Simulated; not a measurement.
## Collinear magnetic orders of AsRu

A self-consistent run ends on one state, which hangs on the start. Several orders of AsRu are therefore started and their energies compared.

Program: an electronic-structure code. Level of theory: r²SCAN; plane-wave spin-polarised DFT, collinear, default PAW files, self-consistent single point. Results are calculated unless marked as measured.

### Step 1. Starting point

The structure is orthorhombic, space group Pnma (No. 62). Conventional cell: a = 5.732 Å, b = 3.343 Å, c = 6.369 Å, α = 90.00°, β = 90.00°, γ = 90.00°. Nearest to As lie 6 Ru at 2.44 to 2.60 Å. Ru has 6 As at 2.44 to 2.60 Å nearest. Farther neighbours are not listed.

As a file:

```cif
data_structure
_symmetry_space_group_name_H-M 'P 1'
_symmetry_Int_Tables_number 1
_cell_length_a 5.7315
_cell_length_b 3.3428
_cell_length_c 6.3687
_cell_angle_alpha 90.000
_cell_angle_beta 90.000
_cell_angle_gamma 90.000
_cell_volume 122.02
loop_
_atom_site_label
_atom_site_type_symbol
_atom_site_fract_x
_atom_site_fract_y
_atom_site_fract_z
_atom_site_occupancy
As1 As 0.69622 0.25000 0.06990 1
As2 As 0.30378 0.75000 0.93010 1
As3 As 0.19622 0.25000 0.43010 1
As4 As 0.80378 0.75000 0.56990 1
Ru5 Ru 0.49457 0.25000 0.70446 1
Ru6 Ru 0.50543 0.75000 0.29554 1
Ru7 Ru 0.99457 0.25000 0.79554 1
Ru8 Ru 0.00543 0.75000 0.20446 1
```

### Step 2. Order 1, typed as ferro ++++

A self-consistent run from these starting moments shows which magnetic state they lead to.

All moments start parallel, the simplest order.

input.yaml

```yaml
crystal:
  lattice:
    - [5.7315034, 0.0, 0.0]
    - [0.0, 3.34277818, 0.0]
    - [0.0, 0.0, 6.36869092]
  atoms:
    - { symbol: As, position: [0.69622015, 0.25, 0.06990481] }
    - { symbol: As, position: [0.30377985, 0.75, 0.93009519] }
    - { symbol: As, position: [0.19622015, 0.25, 0.43009519] }
    - { symbol: As, position: [0.80377985, 0.75, 0.56990481] }
    - { symbol: Ru, position: [0.49457089, 0.25, 0.70446356], spin: 1.5 }
    - { symbol: Ru, position: [0.50542911, 0.75, 0.29553644], spin: 1.5 }
    - { symbol: Ru, position: [0.99457089, 0.25, 0.79553644], spin: 1.5 }
    - { symbol: Ru, position: [0.00542911, 0.75, 0.20446356], spin: 1.5 }
magnetization:
  spin_polarized: true
kpoints:
  mp_grid: { grid: [8, 12, 6] }
hamiltonian:
  xc: r2scan
scf:
  occupations: { method: fermi_dirac, width: 0.05 }
  lower_state_search: "off"
checkpoint:
  write: ground.run
  compress: false
  write_wavefunctions: false
  write_every: 100000
```

Command:

```bash
> dft run input.yaml --threads 4 --pin off --max-ram 8192MiB --backend cpu --events-out ev --progress --plain --runs-dir out
```

Numbers of over 12 decimals in the logs are rounded to 6 here.

Log:

```text
Engine: dft, aarch64-unknown-linux-gnu
Pseudopotentials: kind: paw
Pseudopotential: As, paw, valence charge 15, recommended cutoff 500 eV (meta_gga), As.paw
Pseudopotential: Ru, paw, valence charge 16, recommended cutoff 500 eV (meta_gga), Ru.paw
Functional definition: r2SCAN
  parameter k0 = 0.174
  parameter k1 = 0.065
  parameter a1 = 4.9479
  exchange = r2scan_x(k0 = k0, k1 = k1, a1 = a1)
  correlation = r2scan_c
Crystal: 8 atoms, lattice volume = 122.019 Å³
Basis set: ecut = 500 eV, 3075 PW (Γ), exchange–correlation on 180×100×192 points (64 copies of the dense FFT grid, shifted against one another)
Bands: 78, of which v1, the nominal top of the filled ones, is band 62 counted from 1 (61 counted from 0)
Symmetry: 8 space group operations
Space group: Pnma (ITA 62), of the structure as read, at distance tolerance 5.0e-5 Å
Magnetic group: BNS 62.441 (UNI 539), of the structure as read, at distance tolerance 5.0e-5 Å
k-points: 140 of 576
Non-local potential: As, projectors of the file, l = 0: 2, l = 1: 2, l = 2: 3, l = 3: 1
Non-local potential: Ru, projectors of the file, l = 0: 3, l = 1: 2, l = 2: 2, l = 3: 1
PAW form: soft (Blöchl's): semilocal exchange-correlation on the pseudo side does not see the compensation charge
PAW frozen core: As, regenerated for the run's functional (the file was generated under x = pbe(κ = 0.804, μ = 0.219515), c = pbe(β = 0.066725))
PAW frozen core: Ru, regenerated for the run's functional (the file was generated under x = pbe(κ = 0.804, μ = 0.219515), c = pbe(β = 0.066725))
PAW one-centre angular grid: As, 590 points (default); XC on 160 Gauss nodes
PAW one-centre angular grid: Ru, 590 points (default); XC on 160 Gauss nodes
Initial density: superposition of atomic densities (chi_scale 0.1, normalization cell)
Starting moments: Σ|m| = 6 μB on 4 of 8 sites
Initial wavefunctions: pseudopotential atomic-orbital guess
Functional: x = r2scan, c = r2scan; τ floored in thin density (d = 2e-4 eV/Å³)
SCF iter   1: F=-43019.982039 eV  HF=-43023.102539 eV  |F-HF|=3.12e0  |Δ(HF+E_count)|=         —  Δρ=7.07e-2 (↑7.07e-2 ↓2.95e-2)  dr2=5.99e0  dr2_τ=1.94e-1  dr2_m=1.85e0  M=2.255 μB ∫|m|=2.985 μB  β_m=0.30  ethr=3.10e-3  ⟨swp⟩=6.0  Hψ=74199  notcnv=0  defer=94
preconditioner: auto → Kerker (q_TF=auto, 2.736 Å⁻¹)  [metal: Δε(μ)=0.005 eV  Ē_g=9.369 eV  σ=0.050 eV  W_gap=0.02  n_scr=42 (ndim 8)  ℏωp=24.2 eV  f_vac=0.000  D(μ)=4.56/eV (n_scr^D=38)]
spin=Collinear: Kerker preconditioning applied to the charge; magnetization (m = ρ↑ − ρ↓) channel mixes plain (no charge-response kernel on spin).
SCF iter   2: F=-43022.706039 eV  HF=-43022.860613 eV  |F-HF|=1.55e-1  |Δ(HF+E_count)|=   2.42e-1  Δρ=4.82e-2 (↑4.82e-2 ↓2.79e-2)  dr2=1.74e0  dr2_τ=4.18e-2  dr2_m=1.19e0  M=1.883 μB ∫|m|=2.598 μB  β_m=0.30  ethr=3.10e-3  ⟨swp⟩=2.0  Hψ=29283  notcnv=0  defer=1779  κ⁻¹=1.0e0(r=1)
SCF iter   3: F=-43023.426181 eV  HF=-43023.042119 eV  |F-HF|=3.84e-1  |Δ(HF+E_count)|=   1.82e-1  Δρ=2.77e-2 (↑2.75e-2 ↓2.77e-2)  dr2=3.02e-1  dr2_τ=2.52e-2  dr2_m=7.29e-1  M=1.658 μB ∫|m|=2.321 μB  β_m=0.30  ethr=1.40e-3  ⟨swp⟩=2.0  Hψ=28088  notcnv=0  defer=1779  κ⁻¹=5.5e-3(r=2)
SCF iter   4: F=-43023.486346 eV  HF=-43023.296856 eV  |F-HF|=1.89e-1  |Δ(HF+E_count)|=   2.55e-1  Δρ=2.02e-2 (↑1.92e-2 ↓2.02e-2)  dr2=2.72e-2  dr2_τ=7.06e-3  dr2_m=4.29e-1  M=1.554 μB ∫|m|=2.141 μB  β_m=0.30  ethr=2.44e-4  ⟨swp⟩=3.0  Hψ=45246  notcnv=0  defer=1825  κ⁻¹=1.1e-3(r=3)
SCF iter   5: F=-43023.515313 eV  HF=-43023.399786 eV  |F-HF|=1.16e-1  |Δ(HF+E_count)|=   1.03e-1  Δρ=1.52e-2 (↑1.52e-2 ↓1.51e-2)  dr2=6.02e-3  dr2_τ=4.10e-3  dr2_m=2.55e-1  M=1.479 μB ∫|m|=1.996 μB  β_m=0.30  ethr=2.19e-5  ⟨swp⟩=2.5  Hψ=37156  notcnv=0  defer=1825  κ⁻¹=1.8e-4(r=4)
SCF iter   6: F=-43023.530139 eV  HF=-43023.462065 eV  |F-HF|=6.81e-2  |Δ(HF+E_count)|=   6.23e-2  Δρ=1.21e-2 (↑1.21e-2 ↓1.13e-2)  dr2=1.73e-3  dr2_τ=2.39e-3  dr2_m=1.53e-1  M=1.422 μB ∫|m|=1.877 μB  β_m=0.30  ethr=4.86e-6  ⟨swp⟩=2.0  Hψ=41133  notcnv=0  defer=1825  κ⁻¹=3.3e-5(r=5)
SCF iter   7: F=-43023.539715 eV  HF=-43023.498240 eV  |F-HF|=4.15e-2  |Δ(HF+E_count)|=   3.62e-2  Δρ=9.14e-3 (↑9.03e-3 ↓9.14e-3)  dr2=1.95e-4  dr2_τ=1.42e-3  dr2_m=9.22e-2  M=1.378 μB ∫|m|=1.778 μB  β_m=0.89  ethr=1.40e-6  ⟨swp⟩=2.0  Hψ=38623  notcnv=0  defer=1825
Mixer restart at iter 7: flushing history
spin-set hold released at iteration 7 (site moments contracting): the magnetisation degrees of freedom join the quasi-Newton model from the next iteration; the mixer history was flushed
SCF iter   8: F=-43023.550373 eV  HF=-43023.535639 eV  |F-HF|=1.47e-2  |Δ(HF+E_count)|=   3.74e-2  Δρ=2.66e-3 (↑2.52e-3 ↓2.66e-3)  dr2=2.20e-4  dr2_τ=4.27e-4  dr2_m=7.38e-3  M=1.311 μB ∫|m|=1.600 μB  β_m=1.20  ethr=1.57e-7  ⟨swp⟩=3.0  Hψ=56250  notcnv=0  defer=1825  κ⁻¹=1.0e0(r=1)
SCF iter   9: F=-43023.554662 eV  HF=-43023.543678 eV  |F-HF|=1.10e-2  |Δ(HF+E_count)|=   8.04e-3  Δρ=6.15e-4 (↑5.75e-4 ↓6.15e-4)  dr2=1.43e-4  dr2_τ=3.94e-5  dr2_m=3.23e-4  M=1.274 μB ∫|m|=1.474 μB  β_m=1.20  ethr=1.57e-7  ⟨swp⟩=3.0  Hψ=49428  notcnv=0  defer=1825  κ⁻¹=8.1e-3(r=2)
SCF iter  10: F=-43023.555881 eV  HF=-43023.550728 eV  |F-HF|=5.15e-3  |Δ(HF+E_count)|=   7.05e-3  Δρ=2.94e-4 (↑2.94e-4 ↓2.85e-4)  dr2=7.85e-5  dr2_τ=5.78e-6  dr2_m=5.85e-5  M=1.250 μB ∫|m|=1.422 μB  β_m=1.20  ethr=1.15e-7  ⟨swp⟩=2.7  Hψ=39356  notcnv=0  defer=1825  κ⁻¹=3.8e-4(r=3)
SCF iter  11: F=-43023.556516 eV  HF=-43023.555495 eV  |F-HF|=1.02e-3  |Δ(HF+E_count)|=   4.77e-3  Δρ=1.82e-4 (↑1.50e-4 ↓1.82e-4)  dr2=3.42e-5  dr2_τ=2.02e-6  dr2_m=1.80e-5  M=1.222 μB ∫|m|=1.375 μB  β_m=1.20  ethr=6.33e-8  ⟨swp⟩=3.0  Hψ=46100  notcnv=0  defer=1825  κ⁻¹=1.3e-4(r=4)
SCF iter  12: F=-43023.556682 eV  HF=-43023.556638 eV  |F-HF|=4.38e-5  |Δ(HF+E_count)|=   1.14e-3  Δρ=1.07e-4 (↑6.55e-5 ↓1.07e-4)  dr2=1.54e-5  dr2_τ=1.71e-7  dr2_m=1.32e-6  M=1.196 μB ∫|m|=1.334 μB  β_m=1.20  ethr=2.76e-8  ⟨swp⟩=3.0  Hψ=53707  notcnv=0  defer=1825  κ⁻¹=3.7e-5(r=5)
SCF iter  13: F=-43023.556686 eV  HF=-43023.556664 eV  |F-HF|=2.17e-5  |Δ(HF+E_count)|=   2.62e-5  Δρ=5.81e-5 (↑5.81e-5 ↓3.86e-5)  dr2=4.72e-6  dr2_τ=6.95e-8  dr2_m=7.03e-7  M=1.192 μB ∫|m|=1.329 μB  β_m=1.20  ethr=1.24e-8  ⟨swp⟩=2.0  Hψ=37487  notcnv=0  defer=1825  κ⁻¹=1.4e-5(r=6)
SCF iter  14: F=-43023.556689 eV  HF=-43023.556688 eV  |F-HF|=8.51e-7  |Δ(HF+E_count)|=   2.40e-5  Δρ=2.02e-5 (↑2.02e-5 ↓1.76e-5)  dr2=1.30e-6  dr2_τ=1.89e-8  dr2_m=6.50e-8  M=1.195 μB ∫|m|=1.334 μB  β_m=1.20  ethr=3.81e-9  ⟨swp⟩=2.0  Hψ=37543  notcnv=0  defer=1825  κ⁻¹=8.3e-6(r=7)
SCF iter  15: F=-43023.556689 eV  HF=-43023.556687 eV  |F-HF|=2.41e-6  |Δ(HF+E_count)|=   1.58e-6  Δρ=1.28e-5 (↑1.17e-5 ↓1.28e-5)  dr2=4.06e-7  dr2_τ=6.13e-9  dr2_m=1.97e-8  M=1.194 μB ∫|m|=1.332 μB  β_m=1.20  ethr=1.04e-9  ⟨swp⟩=2.0  Hψ=37537  notcnv=0  defer=1825  κ⁻¹=1.6e-6(r=8)
SCF iter  16: F=-43023.556689 eV  HF=-43023.556686 eV  |F-HF|=3.08e-6  |Δ(HF+E_count)|=   7.69e-7  Δρ=9.06e-6 (↑7.94e-6 ↓9.06e-6)  dr2=1.15e-7  dr2_τ=3.59e-9  dr2_m=3.09e-8  M=1.194 μB ∫|m|=1.332 μB  β_m=1.20  ethr=3.28e-10  ⟨swp⟩=2.0  Hψ=32281  notcnv=0  defer=1825  κ⁻¹=7.1e-6(r=8)
SCF iter  17: F=-43023.556689 eV  HF=-43023.556689 eV  |F-HF|=7.58e-7  |Δ(HF+E_count)|=   2.65e-6  Δρ=4.40e-6 (↑4.40e-6 ↓3.96e-6)  dr2=2.80e-8  dr2_τ=8.64e-10  dr2_m=7.63e-9  M=1.195 μB ∫|m|=1.333 μB  β_m=1.20  ethr=8.06e-11  ⟨swp⟩=3.0  Hψ=56355  notcnv=0  κ⁻¹=6.2e-5(r=8)
SCF iter  18: F=-43023.556689 eV  HF=-43023.556689 eV  |F-HF|=3.95e-8  |Δ(HF+E_count)|=   8.36e-7  Δρ=2.17e-6 (↑2.07e-6 ↓2.17e-6)  dr2=8.18e-9  dr2_τ=1.59e-10  dr2_m=7.62e-10  M=1.195 μB ∫|m|=1.333 μB  ethr=2.26e-11  ⟨swp⟩=3.0  Hψ=57743  notcnv=0
SCF 1 converged in 18 iterations: F = -43023.556689 eV  dr2 = 8.18e-9
  greatest PAW one-centre occupation: 0.999 electrons in one spin orbital (limit 2), on the Ru atom at site 7 (counted from 0), in its partial waves of l = 1
this state was not tested for a lower state beside it, because the mixer in use, unlike msr1, does not test its closes by its own steps (another_mixer; see scf.mixing.algorithm and scf.lower_state_search)
SCF converged after 18 iterations
Magnetization: 1.1950 μB (62.5975 up, 61.4025 down)
Absolute magnetization: 1.3354 μB (∫|ρ↑−ρ↓|, with the PAW one-centre terms)
Spin contamination: 0.0268 ħ² per cell (⟨S²⟩ above its minimum at these occupations)
Per-site moments (μB) at R_I (Å): [(-0.00155356, 1.008509), (-0.00155356, 1.008509), (-0.00155356, 1.008509), (-0.00155356, 1.008509), (0.274622, 1.008509), (0.274622, 1.008509), (0.274622, 1.008509), (0.274622, 1.008509)]
Free energy (F): -43023.556689 eV
Harris-Foulkes:  -43023.556689 eV  (|F-HF|=3.95e-8)
Internal energy: -43023.534604 eV  (E = F + TS)
E sigma→0 (E₀):  -43023.545646 eV
Entropy (-TS):   -0.022086 eV (-2.761 meV/atom)
Fermi energy:    18.284284 eV
--- Per-component energies (eV) ---
  E_band       = -1114.690076
  E_kinetic    = 2486.459634
  E_local      = -11116.193995  (includes V_loc(G=0)·N_el)
  E_nonlocal   = -1291.071351
  E_hartree    = 5088.343961
  E_xc         = -1036.793005
  E_vxc        = -1409.802179  (∫ρ·V_xc dr)
  E_paw        = -21319.662841  (= ΣΔE_a)
  E_vpaw       = -53.868532  (= ΣTr[D̂ρ^β])
  E_aug_tail   = 0.000329  (compensation charges beyond the density's cutoff)
  E_vtau       = 93.100694  (kinetic-family band-sum trace: ∫τ·v_τ [+ j·A + Jᵃ·Aᵃ] dr)
  E_ewald      = -15827.543882
  E_core_change = -7.073453  (= ΣΔE_core)
  E_smearing   = -0.022086  (= −TS)
  E_closure    = 0.000000  (closes the sum)
  Σ components = -43023.556689   (vs F -43023.556689, Δ=0.00e0)
```

Elapsed: 2.3 min, on 4 threads of Arm Neoverse V2, shared host; peak memory 2.3 GiB; 9.1 min of CPU time.

Site moment by atom:

| atom | site moment (μB) |
| --- | --- |
| As1 | -0.002 |
| As2 | -0.002 |
| As3 | -0.002 |
| As4 | -0.002 |
| Ru5 | 0.275 |
| Ru6 | 0.275 |
| Ru7 | 0.275 |
| Ru8 | 0.275 |

The run ends ferromagnetic, with moments up to 0.275 μB.

### Step 3. Order 2, typed as antiferro ++−−

Opposed moments come next; the k mesh has the same density, so that energies compare.

input.yaml, as its differences from that of step 2:

```diff
@@ -12,4 +12,4 @@
     - { symbol: Ru, position: [0.50542911, 0.75, 0.29553644], spin: 1.5 }
-    - { symbol: Ru, position: [0.99457089, 0.25, 0.79553644], spin: 1.5 }
-    - { symbol: Ru, position: [0.00542911, 0.75, 0.20446356], spin: 1.5 }
+    - { symbol: Ru, position: [0.99457089, 0.25, 0.79553644], spin: -1.5 }
+    - { symbol: Ru, position: [0.00542911, 0.75, 0.20446356], spin: -1.5 }
 magnetization:
```

Log:

```text
[...]
Crystal: 8 atoms, lattice volume = 122.019 Å³
Basis set: ecut = 500 eV, 3075 PW (Γ), exchange–correlation on 180×100×192 points (64 copies of the dense FFT grid, shifted against one another)
Bands: 78, of which v1, the nominal top of the filled ones, is band 62 counted from 1 (61 counted from 0)
Symmetry: 4 space group operations
[...]
k-points: 182 of 576
[...]
Starting moments: Σ|m| = 6 μB on 4 of 8 sites
Starting magnetic order: altermagnet, d-wave, planar spin-momentum locking; spin-degenerate planes through Γ normal to [0 0 1], [1 0 0] of the run's lattice
[...]
SCF iter   1: F=-43020.084461 eV  HF=-43023.315263 eV  |F-HF|=3.23e0  |Δ(HF+E_count)|=         —  Δρ=5.05e-2 (↑5.05e-2 ↓5.05e-2)  dr2=5.93e0  dr2_τ=1.60e-1  dr2_m=1.42e0  M=0.000 μB ∫|m|=3.363 μB  β_m=0.30  ethr=3.10e-3  ⟨swp⟩=5.9  Hψ=96772  notcnv=0  defer=233
[...]
SCF iter  18: F=-43023.566494 eV  HF=-43023.566494 eV  |F-HF|=2.33e-10  |Δ(HF+E_count)|=   1.06e-8  Δρ=8.51e-7 (↑8.51e-7 ↓8.51e-7)  dr2=1.23e-9  dr2_τ=1.74e-11  dr2_m=4.43e-10  M=0.000 μB ∫|m|=1.472 μB  ethr=6.45e-12  ⟨swp⟩=1.0  Hψ=78594  notcnv=0
SCF 1 converged in 18 iterations: F = -43023.566494 eV  dr2 = 1.23e-9
[...]
SCF converged after 18 iterations
Magnetization: 0.0000 μB (62.0000 up, 62.0000 down)
Absolute magnetization: 1.4743 μB (∫|ρ↑−ρ↓|, with the PAW one-centre terms)
[...]
Per-site moments (μB) at R_I (Å): [(9.490553500503389e-5, 1.008509), (9.490553500496396e-5, 1.008509), (-9.490486937765144e-5, 1.008509), (-9.490486937757106e-5, 1.008509), (0.309089, 1.008509), (0.309089, 1.008509), (-0.309089, 1.008509), (-0.309089, 1.008509)]
Free energy (F): -43023.566494 eV
[...]
Internal energy: -43023.545481 eV  (E = F + TS)
E sigma→0 (E₀):  -43023.555988 eV
Entropy (-TS):   -0.021014 eV (-2.627 meV/atom)
Fermi energy:    18.264813 eV
[...]
```

It took 3.1 min on 4 threads; peak memory 2.8 GiB; 12 min of CPU time.

Site moment by atom:

| atom | site moment (μB) |
| --- | --- |
| As1 | 0.000 |
| As2 | 0.000 |
| As3 | 0.000 |
| As4 | 0.000 |
| Ru5 | 0.309 |
| Ru6 | 0.309 |
| Ru7 | -0.309 |
| Ru8 | -0.309 |

The run ends antiferromagnetic, with moments up to 0.309 μB, 1.23 meV an atom below the first run in free energy.

[end of part 1 of 2]

[Logs and program files are shortened in this print: banners, set-up blocks, solver, clock and traceback lines can be left out without a mark of their own.]

[Logs are printed without paths, hosts, clocks, repeated set-up lines and the standing remarks that a program may print on its own settings, such as how far it seeks lower states.]

[Hosts, paths, dates, database ids (printed as entryN), source tags and the programs' standing remarks are cut or masked in the printed files.]

[Where a cell is said to come from a database of computed structures, the database is the Materials Project.]
